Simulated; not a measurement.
Rows from a G0W0 calculation on MoSe2 (P6_3/mmc) (G0W0 on LDA, plane waves, PAW; 6×6×2 mesh, 503 empty bands, screening to 150 eV), in eV. Spin-orbit coupling is left out.

The database entry behind the starting cell has ideal inner coordinates that were not refined, so it need not match the best structure at ambient conditions.

```
row                      k  band   start       Σx  Σc at the solution      Vxc
  A                      Γ    v1  12.216  -19.607               0.308  -19.405
  B                      Γ    c1  14.655  -13.851              -4.297  -18.551
  C  (0.167, 0.167, 0.000)    c2  13.840  -14.187              -4.498  -19.270
  D  (0.167, 0.167, 0.000)    c1  13.027  -13.349              -3.852  -17.620
  E                      Γ    v2  11.413  -17.972               1.444  -16.206
  F  (0.167, 0.167, 0.000)    v1  11.028  -19.711               1.026  -18.785
```

Question: Give the quasiparticle energies and the shift of each level.

The quasiparticle equation reads E = start + Σx + Σc(E) − Vxc.

```
row  E (eV)  shift (eV)
  A  12.323      +0.106
  B  15.058      +0.403
  C  14.425      +0.585
  D  13.447      +0.419
  E  11.091      −0.322
  F  11.128      +0.100
```

The gap over the computed points goes from 0.81 eV to 1.12 eV.

Limits: not at the basis limit; no spin-orbit coupling; coarse k mesh.

The run (G0W0, LDA, MoSe2, 6 atoms, k-mesh 6×6×2, cutoff 420 eV, 503 empty bands, screening cutoff 150 eV, contour deformation) took 37 s on 1 × NVIDIA H100 80GB HBM3 (shared by up to 6 runs) with 3 threads of AMD EPYC 7R13 (Zen 3), shared host.

[Paths, hosts, dates, memory and timing lines, banners, echoed tables and standing remarks are left out of the program output.]

[Logs are printed without paths, hosts, clocks, repeated set-up lines and the standing remarks that a program may print on its own settings, such as how far it seeks lower states.]

[Runs of the session that timed out or met a known fault of the program may be left out.]

[Cells called generated may have been cut or substituted from an entry of the Crystallography Open Database or the Materials Project.]

[Hosts, paths, dates, database ids (printed as entryN), source tags and the programs' standing remarks are cut or masked in the printed files.]
